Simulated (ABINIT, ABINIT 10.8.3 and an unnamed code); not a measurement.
## SrAlSiH (P3m1): one GW calculation in two programs

Aim: repeat a many-body step on SrAlSiH (P3m1) in a second program.

Program: ABINIT 10.8.3 and the unnamed code. Level of theory: LDA and many-body steps on it, plane waves. Results are calculated unless marked as measured.

Most raw output is cut from this account.

## (1) The structure

Symmetry: P3m1, No. 156, trigonal system. The conventional cell has a = 4.229 Å, b = 4.229 Å, c = 4.965 Å, α = 90.00°, β = 90.00°, γ = 120.00°. Nearest to Sr lie 3 H at 2.50 Å and 3 Si at 3.29 Å. Nearest to Al lie 1 H at 1.75 Å and 3 Si at 2.49 Å. Nearest to Si lie 3 Al at 2.49 Å and 3 Sr at 3.29 Å and 3 H at 3.30 Å. Nearest to H lie 1 Al at 1.75 Å and 3 Sr at 2.50 Å. Farther neighbours are not listed.

The cell and positions are those that the Materials Project relaxed with its own functionals (PBE, PBE+U or r2SCAN), kept fixed.

## (2) Empty states on the mesh, 3×3×2 mesh, 123 bands

This step: ABINIT 10.8.3; DFT, LDA, plane waves, norm-conserving pseudopotentials.

The sums over transitions need many empty states on a uniform mesh; this step solves for them.

File run.abi:

```
acell 3*1.0 Angstrom
rprim 
  4.229390707967 0.000000000008 0.000000000000
  -2.114695353990 3.662759795625 0.000000000000
  0.000000000000 0.000000000000 4.964784000000
ntypat 4
znucl 38 13 14 1
natom 4
typat 1 2 3 4
xred 
  0.000000000000 0.000000000000 0.000185000000
  0.666666666667 0.333333333333 0.460426000000
  0.333333333333 0.666666666667 0.554735000000
  0.666666666667 0.333333333333 0.107654000000
pp_dirpath "pseudos"
pseudos "Sr.upf, Al.upf, Si.upf, H.upf"
ecut 31
ngkpt 3 3 2
nshiftk 1
shiftk 0 0 0
kptopt 1
chksymbreak 0
irdden 1
istwfk *1
nband 123
prtvol 0
optdriver 6
gwr_task "HDIAGO"
paral_kgb 0
occopt 1
indata_prefix "in"
outdata_prefix "out"
tmpdata_prefix "tmp"
```

Command:

```bash
$ OMP_NUM_THREADS=1 mpirun -n 56 abinit run.abi > log
```

This step gave:

```yaml
gap: 0.8989 eV
k_of_the_valence_top: 0, 0, 0.5
k_of_the_conduction_bottom: 0.3333, 0, 0
least_direct_gap: 1.724 eV
k_points_computed: 6
lowest_point_of_the_top_converged_band_above_the_valence_top: 60.7783 eV
```

On this mesh the gap is 0.899 eV.

The density comes from a self-consistent run that is not shown.

## (3) Screening, 3×3×2 mesh, 115 bands, screening to 152.4 eV

The RPA dielectric matrix is built and inverted for each q.

This step: RPA screening on LDA, plane waves, norm-conserving pseudopotentials.

Changes to run.abi since step 2:

```diff
@@ -22,10 +22,12 @@
 chksymbreak 0
-irdden 1
 istwfk *1
-nband 123
-prtvol 0
-optdriver 6
-gwr_task "HDIAGO"
-paral_kgb 0
 occopt 1
+irdwfk 1
+optdriver 3
+nband 115
+ecuteps 5.6
+inclvkb 2
+awtr 1
+symchi 1
+fftalg 112
 indata_prefix "in"
```

This step gave:

- ε∞ with local fields, on this mesh, along the program's q direction: 21.37
- the same without local fields: 24.17
- plasma frequency: 17.96 eV
- plane waves in the screening matrix: 339

Local fields lower ε∞ by 12 %. On a Γ-centred mesh this coarse the value itself is usually too large, while a short band sum pulls it down.

## (4) ABINIT, norm-conserving, Godby-Needs plasmon pole

The self-energy is evaluated for the states that the input lists, and the levels follow from it, in one-shot runs by the linearised quasiparticle equation.

This step: G0W0 on LDA, plane waves, norm-conserving pseudopotentials.

Changes to run.abi since step 3:

```diff
@@ -25,9 +25,20 @@
 irdwfk 1
-optdriver 3
+optdriver 4
 nband 115
+gwcalctyp 0
+ecutsigx 31
+symsigma 1
+nkptgw 3
+kptgw 
+  0.0000000000 0.0000000000 0.5000000000
+  0.3333333333 0.0000000000 0.0000000000
+  0.0000000000 0.0000000000 0.0000000000
+bdgw 
+  7 11
+  8 11
+  8 12
 ecuteps 5.6
-inclvkb 2
-awtr 1
-symchi 1
-fftalg 112
+irdscr 1
+ppmodel 1
+fftgw 11
 indata_prefix "in"
```

Numbers from this step:

| Item | Value |
| --- | --- |
| G0W0 gap on the points computed | 1.462 eV |
| starting gap on the mesh | 0.8991 eV |
| k of the valence top | 0, 0, 0.5 |
| k of the conduction bottom | 0.3333, 0, 0 |
| Z at the valence top | 0.76 |
| Z at the conduction bottom | 0.771 |
| least direct G0W0 gap on the computed points | 2.293 eV |

The gap on the mesh goes from 0.90 eV to 1.46 eV, a correction of +0.56 eV.

## (5) the unnamed code, norm-conserving, Godby-Needs plasmon pole

This step: unnamed code; G0W0 on LDA, plane waves, norm-conserving pseudopotentials.

Now the one-shot GW correction: screening in the RPA, then the self-energy of the levels asked for.

File input.yaml:

```yaml
crystal:
  lattice:
    - [4.229390708, 0.0, 0.0]
    - [-2.114695354, 3.6627597956, 0.0]
    - [0.0, 0.0, 4.964784]
  atoms:
    - { symbol: Sr, position: [0.0, 0.0, 0.000185] }
    - { symbol: Al, position: [0.6666666667, 0.3333333333, 0.460426] }
    - { symbol: Si, position: [0.3333333333, 0.6666666667, 0.554735] }
    - { symbol: H, position: [0.6666666667, 0.3333333333, 0.107654] }
kpoints:
  mp_grid: { grid: [3, 3, 2] }
hamiltonian:
  xc: lda
  pseudopotentials: { kind: nc, accuracy: standard }
scf:
  occupations: { method: fixed }
gw:
  n_empty_bands: 106
  ecut_chi: 152.38
  qp_bands: [v2, c2]
  qp_kpoints: [[0.0, 0.0, 0.5], [0.3333333333333, 0.0, 0.0], [0.0, 0.0, 0.0]]
  screening: { model: godby_needs }
  pair_densities: pseudo
  plasmon_pole_fit_frequency: 17.9639
basis:
  ecutwfc: 843.55
```

Command:

```bash
$ dft run input.yaml --threads 56 --pin off --max-ram 73728MiB --backend cpu --events-out ev --progress --plain --runs-dir out
```

It took 3 s on 56 threads; peak memory 0.99 GiB.

Numbers from this step:

```
G0W0 gap on the points computed : 1.435 eV
starting gap on the mesh        : 0.8906 eV
Z at the valence top            : 0.7539
Z at the conduction bottom      : 0.7667
k of the valence top            : 0, 0, -0.5
k of the conduction bottom      : 0, 0.3333, 0
gap by the linearised equation  : 1.436 eV
```

Against G0W0 in ABINIT (3×3×2 mesh, 115 bands, screening to 152.4 eV, Godby-Needs plasmon pole), the gap moves by −0.027 eV.

## (6) Side by side

Times are wall times on the hardware named with each run, good to a factor of about two.

```
                                              run   mesh  bands  screening cutoff (eV)  DFT gap (eV)  gap on the mesh (eV)  direct (eV)  ε∞ used  time
ABINIT, norm-conserving, Godby-Needs plasmon pole  3×3×2    115                  152.4         0.899                 1.462        2.293    21.37     -
unnamed code, norm-conserving, Godby-Needs plasmon pole  3×3×2    115                 152.38         0.891                 1.435            -    23.15   3 s
```

## (7) Outcome

* ABINIT, norm-conserving, Godby-Needs plasmon pole: 1.462 eV
* the unnamed code, norm-conserving, Godby-Needs plasmon pole: 1.435 eV
* known limits: not at the basis limit; no spin-orbit coupling; coarse k mesh

unnamed code, norm-conserving, Godby-Needs plasmon pole lies −0.027 eV from ABINIT, norm-conserving, Godby-Needs plasmon pole; the starts differ by −0.008 eV and the shifts by −0.018 eV. The unnamed code builds its density on the GW mesh itself and its time holds the whole chain; ABINIT read a density from a denser mesh. Bands and cutoff are finite, so the gap is not at the basis limit. The miss can reach some tenths of an eV and take either sign; the mesh is an error of its own. In the G0W0 runs levels were corrected at 3 k points alone, so a gap called «on the mesh» is the least over those, and an edge elsewhere would be missed. The 3×3×2 mesh is coarse for this cell (its supercell is 10 Å along the shortest edge). The RPA ε∞ on it, from the LDA start, is 12.86 and 28.30; such meshes misread the long-range screening, most where the gap is narrow. The many-body steps are scalar-relativistic: spin-orbit coupling is not in them.

[Paths, hosts, dates, memory and timing lines, banners, echoed tables and standing remarks are left out of the program output.]

[Logs are printed without paths, hosts, clocks, repeated set-up lines and the standing remarks that a program may print on its own settings, such as how far it seeks lower states.]

[Runs of the session that timed out or met a known fault of the program may be left out.]

[Hosts, paths, dates, database ids (printed as entryN), source tags and the programs' standing remarks are cut or masked in the printed files.]

[G0W0 gaps are taken among the corrected bands and points alone; a level outside them can change the order at an edge.]

[Where the unnamed code stands beside ABINIT at settings called matched, ABINIT's density can come from a denser mesh and the files from another edition; pairs whose starting gaps differed by over 0.03 eV were left out, so agreement reads better than it is.]
